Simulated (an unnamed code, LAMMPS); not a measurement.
**Glassy 85GeO2-15Li2O (mol %) (78 atoms): a single point**

Wanted: forces, charges and levels of glassy 85GeO2-15Li2O (mol %) (78 atoms).

Calculated with the unnamed code; Kohn-Sham DFT, PBE, PAW (set soft_2), plane waves.

### 1. Set-up

The cell holds 78 atoms: 22 Ge, 8 Li and 48 O. Cell: a = 10.395 Å, b = 10.395 Å, c = 10.395 Å, α = 90.0°, β = 90.0°, γ = 90.0°. 78 atoms (22 Ge, 8 Li, 48 O) placed at random at 3.6 g/cm³, melted at 4000 K for 10 ps at fixed volume with the Morse and Coulomb pair potential with partial charges (Pedone, Malavasi, Menziani, Cormack and Segre, J. Phys. Chem. B 110, 11780 (2006)). Quenched from 4000 K to 300 K at 30 K/ps and fixed volume, held 10 ps at zero pressure.

Before any run, some limits are plain. The quench rate of 30 K/ps far exceeds what a furnace or splat quench reaches, so expect more defects and frozen-in strain than in a real sample. The starting topology of bonds comes from the classical model, and needn't be the one that DFT or experiment would give. Sampling is at Γ alone, for a cell whose shortest periodic width is 10 Å.

### 2. How the cell was made

A classical potential makes the cell.

This step: classical MD, Morse and Coulomb pair potential with partial charges (Pedone, Malavasi, Menziani, Cormack and Segre, J. Phys. Chem. B 110, 11780 (2006)) (LAMMPS 22 Jul 2025 - Update 4).

in.lmp

```
# melt-quench of Ge22Li8O48
units metal
atom_style charge
boundary p p p
region box block 0 10.3772 0 10.3772 0 10.3772
create_box 3 box
mass 1 72.6300   # Ge
mass 2 6.9400   # Li
mass 3 15.9990   # O
create_atoms 1 random 22 619084 NULL overlap 1.5 maxtry 2000
create_atoms 2 random 8 619091 NULL overlap 1.5 maxtry 2000
create_atoms 3 random 48 619098 NULL overlap 1.5 maxtry 2000
pair_style hybrid/overlay pedone 5.5 coul/long 8.0
pair_coeff * * coul/long
pair_coeff 1 3 pedone 0.158118 2.294230 2.261313 5   # Ge-O
pair_coeff 2 3 pedone 0.001114 3.429506 2.681360 1   # Li-O
pair_coeff 3 3 pedone 0.042395 1.379316 3.618701 22   # O-O
set type 1 charge 2.4
set type 2 charge 0.6
set type 3 charge -1.2
kspace_style pppm 1.0e-4
neigh_modify delay 0 every 1 check yes
thermo_style custom step time temp pe press density
thermo_modify norm yes
timestep 0.002
thermo 100
min_style cg
minimize 1e-4 1e-4 200 2000
reset_timestep 0
velocity all create 4000 619085 mom yes dist gaussian
fix lim all nve/limit 0.05
fix lan all langevin 4000 4000 0.2 619086 zero yes
thermo 500
run 1000 post no
# [... 7 lines left out ...]
fix md all nvt temp 4000 300 0.2
run 61667 post no
unfix md
thermo 1666
fix md all npt temp 300 300 0.2 iso 0 0 2
run 5000 post no
unfix md
write_dump all custom glass.dump id type xs ys zs modify sort id
```

Command:

```bash
$ lmp -in in.lmp -log none -nocite
```

Numbers of over 12 decimals in the logs are rounded to 6 here.

Log:

```text
LAMMPS (22 Jul 2025 - Update 4)
Created orthogonal box = (0 0 0) to (10.3772 10.3772 10.3772)
Created 22 atoms
Created 8 atoms
Created 48 atoms
PPPM initialization ...
  G vector (1/distance) = 0.38690341
  grid = 12 12 12
  estimated relative force accuracy = 4.6469425e-05
   Step          Time           Temp          PotEng         Press         Density
         0   0              0             -1.3377061      557977.8       3.5980139
        71   0.142          0             -14.515052     -27678.735      3.5980139
71 steps with 78 atoms
Minimization stats:
  Stopping criterion = energy tolerance
  Energy initial, next-to-last, final =
     -1.33770607513462  -14.5137174923323  -14.5150521435534
  Force two-norm initial, final = 276.18174 2.2637545
  Iterations, force evaluations = 71 86
   Step          Time           Temp          PotEng         Press         Density
         0   0              4000          -14.515052      10374.702      3.5980139
       500   1              1890.47       -14.328005     -1245.9222      3.5980139
      1000   2              1989.0364     -14.350229      9586.9104      3.5980139
1000 steps with 78 atoms
   Step          Time           Temp          PotEng         Press         Density
      1000   2              1989.0364     -14.350229      9586.9104      3.5980139
      1666   3.332          4438.0491     -13.954232      27145.866      3.5980139
      2499   4.998          3884.4742     -14.002445      25883.371      3.5980139
      3332   6.664          3568.52       -13.982502     -13708.88       3.5980139
      4165   8.33           4088.9514     -14.037442      19218.122      3.5980139
      4998   9.996          3825.3905     -14.016414     -9588.1421      3.5980139
      5831   11.662         3422.8875     -13.945952      12205.05       3.5980139
[... 1 line left out ...]
5000 steps with 78 atoms
   Step          Time           Temp          PotEng         Press         Density
[... 12 lines left out ...]
61667 steps with 78 atoms
   Step          Time           Temp          PotEng         Press         Density
[... 1 line left out ...]
     68306   136.612        290.35652     -14.610873      8395.5428      3.6399111
     69972   139.944        277.69002     -14.61811      -2770.3107      3.6566785
     71638   143.276        296.06025     -14.6058       -10348.513      3.592654
     72667   145.334        313.1131      -14.612305     -9751.2382      3.5800451
5000 steps with 78 atoms
```

### 3. Plane-wave single point

One self-consistent run at the given positions yields energy and forces.

input.yaml

```yaml
crystal:
  lattice:
    - [10.39453, 0.0, 0.0]
    - [0.0, 10.39453, 0.0]
    - [0.0, 0.0, 10.39453]
  atoms:
    - { symbol: Ge, position: [0.93634, 0.91866, 0.20429] }
    - { symbol: Ge, position: [0.35418, 0.19466, 0.92914] }
    - { symbol: Ge, position: [0.93876, 0.38504, 0.16942] }
    - { symbol: Ge, position: [0.61932, 0.2353, 0.61099] }
    - { symbol: Ge, position: [0.45505, 0.15485, 0.36107] }
    - { symbol: Ge, position: [0.19025, 0.12889, 0.19765] }
    - { symbol: Ge, position: [0.49201, 0.83949, 0.44744] }
    - { symbol: Ge, position: [0.12899, 0.33001, 0.44777] }
    - { symbol: Ge, position: [0.541, 0.82256, 0.1231] }
    - { symbol: Ge, position: [0.63599, 0.02676, 0.88194] }
    - { symbol: Ge, position: [0.37734, 0.47056, 0.33762] }
    - { symbol: Ge, position: [0.27922, 0.66817, 0.09864] }
    - { symbol: Ge, position: [0.19324, 0.80088, 0.56956] }
    - { symbol: Ge, position: [0.04514, 0.66722, 0.30911] }
    - { symbol: Ge, position: [0.7673, 0.1633, 0.33972] }
    - { symbol: Ge, position: [0.90698, 0.44717, 0.66772] }
    - { symbol: Ge, position: [0.85929, 0.81068, 0.90765] }
    - { symbol: Ge, position: [0.10899, 0.64618, 0.82366] }
    - { symbol: Ge, position: [0.70273, 0.56165, 0.02902] }
    - { symbol: Ge, position: [0.50179, 0.45174, 0.81768] }
    - { symbol: Ge, position: [0.15598, 0.1037, 0.6897] }
    - { symbol: Ge, position: [0.90931, 0.21308, 0.89334] }
    - { symbol: Li, position: [0.66046, 0.15125, 0.09299] }
    - { symbol: Li, position: [0.36973, 0.60879, 0.60011] }
    - { symbol: Li, position: [0.78427, 0.70321, 0.51059] }
    - { symbol: Li, position: [0.59515, 0.73443, 0.72062] }
    - { symbol: Li, position: [0.42116, 0.75555, 0.84024] }
    - { symbol: Li, position: [0.65426, 0.92289, 0.65603] }
    - { symbol: Li, position: [0.61569, 0.53652, 0.57795] }
    - { symbol: Li, position: [0.43925, 0.03793, 0.67629] }
    - { symbol: O, position: [0.49407, 0.82963, 0.28262] }
    - { symbol: O, position: [0.48846, 0.23156, 0.51443] }
    - { symbol: O, position: [0.14828, 0.9545, 0.62235] }
    - { symbol: O, position: [0.77612, 0.13567, 0.94627] }
    - { symbol: O, position: [0.23584, 0.44754, 0.4304] }
    - { symbol: O, position: [0.39669, 0.76948, 0.04017] }
    - { symbol: O, position: [0.09859, 0.72826, 0.45072] }
    - { symbol: O, position: [0.5047, 0.1315, 0.95757] }
    - { symbol: O, position: [0.46766, 0.59971, 0.75146] }
    - { symbol: O, position: [0.48404, 4.0e-05, 0.46225] }
    - { symbol: O, position: [0.83166, 0.48553, 0.09563] }
    - { symbol: O, position: [0.59788, 0.46444, 0.9482] }
    - { symbol: O, position: [0.84751, 0.28613, 0.26727] }
    - { symbol: O, position: [0.85164, 0.31938, 0.77216] }
    - { symbol: O, position: [0.01089, 0.77428, 0.84989] }
    - { symbol: O, position: [0.6288, 0.67395, 0.11826] }
    - { symbol: O, position: [0.34021, 0.55, 0.19196] }
    - { symbol: O, position: [0.34626, 0.79158, 0.51378] }
    - { symbol: O, position: [0.00543, 0.38816, 0.54371] }
    - { symbol: O, position: [0.6181, 0.11335, 0.72681] }
    - { symbol: O, position: [0.2024, 0.6198, 0.95597] }
    - { symbol: O, position: [0.2894, 0.12039, 0.78714] }
    - { symbol: O, position: [0.90116, 0.88304, 0.05188] }
    - { symbol: O, position: [0.77072, 0.90964, 0.81281] }
    - { symbol: O, position: [0.73877, 0.21218, 0.49784] }
    - { symbol: O, position: [0.77568, 0.6703, 0.92092] }
    - { symbol: O, position: [0.02155, 0.50739, 0.25823] }
    - { symbol: O, position: [0.1105, 0.25868, 0.29007] }
    - { symbol: O, position: [0.62259, 0.79292, 0.53502] }
    - { symbol: O, position: [0.91333, 0.77044, 0.27584] }
    - { symbol: O, position: [0.80148, 0.55448, 0.61418] }
    - { symbol: O, position: [0.24836, 0.18123, 0.05803] }
    - { symbol: O, position: [0.42329, 0.3158, 0.296] }
    - { symbol: O, position: [0.485, 0.54277, 0.4413] }
    - { symbol: O, position: [0.58369, 0.37599, 0.69563] }
    - { symbol: O, position: [0.03551, 0.14911, 0.79836] }
    - { symbol: O, position: [0.01145, 0.52179, 0.77477] }
    - { symbol: O, position: [0.51549, 0.90883, 0.79938] }
    - { symbol: O, position: [0.31328, 0.09589, 0.30304] }
    - { symbol: O, position: [0.14613, 0.72257, 0.18441] }
    - { symbol: O, position: [0.62534, 0.93218, 0.0336] }
    - { symbol: O, position: [0.19914, 0.6935, 0.69655] }
    - { symbol: O, position: [0.6131, 0.14527, 0.27961] }
    - { symbol: O, position: [0.08778, 0.99936, 0.20232] }
    - { symbol: O, position: [0.84821, 0.02454, 0.30662] }
    - { symbol: O, position: [0.97207, 0.28798, 0.02925] }
    - { symbol: O, position: [0.16917, 0.20498, 0.56075] }
    - { symbol: O, position: [0.38273, 0.34848, 0.87606] }
kpoints:
  mp_grid: { grid: [1, 1, 1] }
hamiltonian:
  xc: pbe
scf:
  occupations: { method: fixed }
output:
  forces: true
  stress: true
  populations: true
  dos:
    method: { smearing: { sigma: 0.1 } }
    de: 0.1
    projected: { site_lists: { Ge: [Ge], Li: [Li], O: [O] } }
  eigenvalues: true
  write_density: true
  write_potential: true
  volumetric_format: npy
```

Command:

```bash
$ dft run input.yaml --threads 8 --pin off --max-ram 15872MiB --backend cpu --events-out ev --progress --plain --runs-dir out
```

Log:

```text
Engine: dft, aarch64-unknown-linux-gnu
Pseudopotentials: kind: paw
Pseudopotential: Ge, paw, valence charge 14, recommended cutoff 420 eV (normal), Ge.paw
Pseudopotential: Li, paw, valence charge 3, recommended cutoff 420 eV (normal), Li.paw
Pseudopotential: O, paw, valence charge 6, recommended cutoff 420 eV (normal), O.paw
[... 5 lines on functional and potentials left out ...]
Crystal: 78 atoms, lattice volume = 1123.090 Å³
Basis set: ecut = 420 eV, 21975 PW (Γ), exchange–correlation on 144×144×144 points (8 copies of the dense FFT grid, shifted against one another)
Bands: 388, of which v1, the nominal top of the filled ones, is band 310 counted from 1 (309 counted from 0)
Symmetry: 1 space group operations
Space group: P1 (ITA 1), of the structure as read, at distance tolerance 1.0e-4 Å
k-points: 1
[... 7 lines on functional and potentials left out ...]
Initial density: superposition of atomic densities (neutral atoms: chi_scale 0, normalization atom), corrected by the library's trained network
Initial wavefunctions: pseudopotential atomic-orbital guess
Functional: x = pbe(κ = 0.804, μ = 0.219515), c = pbe(β = 0.066725)
SCF iter   1: F=—  HF=-123362.049362 eV  |F-HF|=—  |Δ(HF+E_count)|=         —  Δρ=2.74e-3  dr2=1.03e-1  ethr=1.77e-3  ⟨swp⟩=5.0  Hψ=1383  notcnv=0  defer=76
preconditioner: auto → Resta (q_TF=auto, 2.471 Å⁻¹)  ε∞=2.7  [insulator: Δε(μ)=1.642 eV  Ē_g=20.776 eV  n_scr=256 (ndim 8)  ℏωp=27.2 eV  f_vac=0.245  ε∞_Penn≈2.7]
SCF iter   2: F=—  HF=-123362.038014 eV  |F-HF|=—  |Δ(HF+E_count)|=   1.13e-2  Δρ=1.43e-3  dr2=1.99e-2  ethr=1.66e-5  ⟨swp⟩=2.0  Hψ=554  notcnv=0  defer=76
SCF iter   3: F=—  HF=-123362.038304 eV  |F-HF|=—  |Δ(HF+E_count)|=   2.89e-4  Δρ=5.99e-4  dr2=5.00e-3  ethr=3.21e-6  ⟨swp⟩=3.0  Hψ=477  notcnv=0  defer=76
SCF iter   4: F=—  HF=-123362.037989 eV  |F-HF|=—  |Δ(HF+E_count)|=   3.15e-4  Δρ=1.84e-4  dr2=4.14e-4  ethr=8.07e-7  ⟨swp⟩=2.0  Hψ=476  notcnv=0  defer=76
SCF iter   5: F=—  HF=-123362.038072 eV  |F-HF|=—  |Δ(HF+E_count)|=   8.27e-5  Δρ=1.27e-4  dr2=1.59e-4  ethr=6.67e-8  ⟨swp⟩=2.0  Hψ=609  notcnv=0  defer=76
SCF iter   6: F=—  HF=-123362.038077 eV  |F-HF|=—  |Δ(HF+E_count)|=   5.71e-6  Δρ=2.91e-5  dr2=9.88e-6  ethr=2.57e-8  ⟨swp⟩=2.0  Hψ=481  notcnv=0  defer=73
SCF iter   7: F=—  HF=-123362.039141 eV  |F-HF|=—  |Δ(HF+E_count)|=   1.06e-3  Δρ=1.66e-5  dr2=2.79e-6  ethr=1.59e-9  ⟨swp⟩=2.0  Hψ=697  notcnv=0  defer=73
SCF iter   8: F=—  HF=-123362.039141 eV  |F-HF|=—  |Δ(HF+E_count)|=   6.53e-7  Δρ=5.45e-6  dr2=3.24e-7  ethr=4.50e-10  ⟨swp⟩=2.0  Hψ=609  notcnv=0  defer=73
SCF iter   9: F=-123362.039141 eV  HF=-123362.039141 eV  |F-HF|=4.90e-9  |Δ(HF+E_count)|=   1.45e-7  Δρ=2.36e-6  dr2=6.17e-8  ethr=1.61e-11  ⟨swp⟩=16.0  Hψ=2931  notcnv=0
SCF 1 converged in 9 iterations: F = -123362.039141 eV  dr2 = 6.17e-8
  greatest PAW one-centre occupation: 1.000 electrons in one spin orbital (limit 2), on the Li atom at site 27 (counted from 0), in its partial waves of l = 0
SCF converged after 9 iterations
Free energy (F): -123362.039141 eV
Harris-Foulkes:  -123362.039141 eV  (|F-HF|=4.90e-9)
Internal energy: -123362.039141 eV  (E = F + TS)
E sigma→0 (E₀):  -123362.039141 eV
Fermi energy:    3.822909 eV
--- Per-component energies (eV) ---
  E_band       = -6478.580969
  E_kinetic    = 11082.346384
  E_local      = -93433.568832  (includes V_loc(G=0)·N_el)
  E_nonlocal   = 11438.370639
  E_hartree    = 39712.217567
  E_xc         = -5253.771686
  E_vxc        = -6010.531425  (∫ρ·V_xc dr)
  E_paw        = -52373.835156  (= ΣΔE_a)
  E_vpaw       = -8979.758610  (= ΣTr[D̂ρ^β])
  E_aug_tail   = 0.127573  (compensation charges beyond the density's cutoff)
  E_ewald      = -34533.925631
  E_smearing   = -0.000000  (= −TS)
  E_closure    = 0.000000  (closes the sum)
  Σ components = -123362.039141   (vs F -123362.039141, Δ=0.00e0)
--- Forces (eV/Å), atoms counted from 1 ---
  atom   1  Ge     0.93468302     2.05683508     0.92053152
  atom   2  Ge     0.46380023    -0.73531364    -0.78457863
  atom   3  Ge     0.25849883    -0.99561392    -0.24548766
  atom   4  Ge     0.08755684    -0.61391962     1.03355321
  atom   5  Ge     2.21857972     1.30722577     1.65796417
  atom   6  Ge    -1.07618980     0.80203417     3.04125846
  atom   7  Ge     0.61235226    -0.16004950    -1.07073188
  atom   8  Ge    -1.50132765    -2.81895866     0.96676492
  atom   9  Ge     0.28377432    -1.89901569    -0.39715887
  atom  10  Ge    -1.53061432    -1.55243381    -1.37503078
  atom  11  Ge     1.71990192    -0.85844453     0.40516911
  atom  12  Ge    -1.53643800    -0.18389555     0.30773064
  atom  13  Ge    -1.36213945     1.28040299    -0.19356527
  atom  14  Ge     0.26808138    -0.27846167    -2.95542768
[...]
atom  77  O      0.77387529     0.26985266    -1.19765234
  atom  78  O     -1.14750356     1.56127488    -0.26819521
  max |Σ_I F_I| component: 1.40e-4 eV/Å
--- Stress (GPa, compression-positive) ---
        6.550079      -0.583260       0.598838
       -0.583259       5.207862      -0.922698
        0.598838      -0.922697       4.003593
  P = ⅓ Tr σ = 5.2538 GPa (52.538 kbar)
--- Band table (eV) ---
  k-point 0: bands = ["-40.9617", "-40.7794", "-40.3905", "-40.2424", [... 372 levels ...], "13.1004", "13.1904", "13.2055", "13.2228", "13.3573", "13.4148", "13.4855", "13.5831", "13.6010", "13.6397", "13.7233", "13.7352"]
--- Löwdin populations: 78 sites ---
  site symbol       q [e]
     0     Ge     12.3655
     1     Ge     12.3585
     2     Ge     12.3802
[...]
77      O      6.7640
  spilling = 0.005495 (of n_electrons = 620.000000)
```

Wall time 8.8 s (8 threads of Arm Neoverse V2, shared host); peak memory 1.5 GiB.

Read from the output:

- free energy: -123362.0391 eV
- free energy per atom: -1581.5646 eV/atom
- SCF cycles: 9
- pressure: 5.254 GPa
- r.m.s. force component: 1.105 eV/Å
- longest force: 3.337 eV/Å
- Fermi energy: 3.823 eV
- gap (highest filled to lowest empty level): 1.46 eV
- spilling of the projection: 0.005495

Neighbours are counted within 2.27 Å (O-Ge), 2.58 Å (O-Li).

Length of the force by element and coordination:

```tsv
element	coordination	atoms	mean length of the force (eV/Å)	spread	least	most
Ge	all	22	2.11	0.758	0.973	3.34
Ge	4	20	2.04	0.756	0.973	3.34
Ge	5	1	3.06	0	3.06	3.06
Ge	6	1	2.58	0	2.58	2.58
Li	all	8	0.633	0.295	0.133	0.996
Li	2	1	0.133	0	0.133	0.133
Li	3	2	0.714	0.280	0.434	0.994
Li	4	5	0.701	0.225	0.308	0.996
O	all	48	1.79	0.605	0.901	3.21
O	2	31	1.70	0.536	0.901	2.97
O	3	13	2.10	0.646	1.25	3.21
O	4	2	1.85	0.61	1.24	2.46
O	5	2	1.09	0.0308	1.06	1.12
```

Löwdin charges by element and coordination (they lack the spilled electrons, 0.044 e an atom on average):

```tsv
element	coordination	atoms	mean charge (e)	spread	least	most
Ge	all	22	1.61	0.0421	1.46	1.65
Ge	4	20	1.62	0.0265	1.55	1.65
Ge	5	1	1.58	0	1.58	1.58
Ge	6	1	1.46	0	1.46	1.46
Li	all	8	0.797	0.0191	0.764	0.833
Li	2	1	0.833	0	0.833	0.833
Li	3	2	0.779	0.0154	0.764	0.795
Li	4	5	0.796	0.0103	0.781	0.812
O	all	48	-0.798	0.0746	-1.08	-0.728
O	2	31	-0.764	0.0146	-0.801	-0.728
O	3	13	-0.823	0.0585	-0.973	-0.755
O	4	2	-0.919	0.0905	-1.01	-0.829
O	5	2	-1.05	0.0321	-1.08	-1.01
```

Density of states as counts of states in windows of 1 eV (from the Fermi level), total and the larger projections:

```tsv
from (eV)	to (eV)	total	O p	Ge p	Ge s
-14	-11	0.0	0.0	0.0	0.0
-11	-10	6.3	3.6	0.2	2.1
-10	-9	8.7	5.0	0.4	2.6
-9	-8	9.5	5.7	0.8	2.3
-8	-7	14.2	9.0	1.7	2.4
-7	-6	13.4	9.6	2.8	0.5
-6	-5	28.6	21.2	6.5	0.2
-5	-4	16.8	13.1	2.3	0.2
-4	-3	40.7	34.6	3.3	0.3
-3	-2	59.8	55.6	1.9	0.2
-2	-1	63.8	61.3	1.0	0.1
-1	0	23.6	22.6	0.3	0.1
0	1	2.6	2.5	0.0	0.0
1	2	2.0	0.2	0.2	0.9
2	3	1.3	0.3	0.2	0.5
3	4	7.8	1.6	1.2	3.3
4	5	11.2	2.4	2.1	4.1
```

With fixed occupations the program's Fermi level is the highest filled level; weight inside the gap is the broadening of levels at its edges.

Between -26 and -14 eV lie 316 more states.

The levels nearest the highest filled one (over half full), pooled over k-points and spins:

```tsv
level less the highest filled one (eV)	occupation
-0.559	2
-0.377	2
-0.287	2
-0.085	2
-0.0527	2
0	2
1.46	0
2.94	0
3.23	0
3.47	0
3.49	0
3.96	0
```

Electrostatic potential energy in the bc plane at fractional x = 0.613, with atoms of Ge and Li and O within 0.2 Å of it. With pseudopotentials it is smooth inside the atoms' cores, unlike the true potential.

Values in eV, 13 rows by 16 columns, each cell a mean:
```
-17  -8   5   9  10  10  -3 -35 -15   3   6   9   9   9   3  -9
-34 -22   4  10  10   9   5  -7   3   8   8   8   9  10   6 -17
-11 -12  -2   9   9   8   5   2   5   8   6   0   2   8   8   0
  4 -29 -29  -1   1 -13 -22   4   7   7   2 -20 -15   4   2   3
  6   2 -11 -29 -27 -13 -10   5  -4   0   4   0   2   4  -9  -7
  8   7  -5 -27 -25  -2   7   1 -24 -12   6   5 -24 -16   5   6
 10   9   7   4   4   7   9   7   3   5   8   7 -18 -12   6   9
 10   9   7   8   9  10  10  10  10  10  10   9   7   5   6   9
 10   2 -15   2   9  10  10  11  11  11  10  10   9   8   9  10
 10  -7 -32  -5  10  10  10  10  10  11  11  10   8   7   8   9
  9   8   4   7   9  10  10   9   9   9  -2  -3  -1  -6   2   8
  8   3 -10   0   7   9   9   7   4   1 -29 -27  -8 -16  -9  -2
  4   4   1   5   8  10   9  -2  -4  -5   2   5   5   2 -27 -31
```
Columns run along b (10.4 Å; values clipped at the 3rd and 97th percentile), rows up along c (10.4 Å). Atoms in or near the plane, at fractional coordinates: Ge at (0.24, 0.61), Li at (0.73, 0.72), Li at (0.54, 0.58), O at (0.46, 0.95), O at (0.67, 0.12), O at (0.11, 0.73), O at (0.79, 0.54), O at (0.93, 0.03), O at (0.15, 0.28).

(Part 1 of 2 ends here.)

[Logs are printed without paths, hosts, clocks, repeated set-up lines and the standing remarks that a program may print on its own settings, such as how far it seeks lower states.]

[Hosts, paths, dates, database ids (printed as entryN), source tags and the programs' standing remarks are cut or masked in the printed files.]
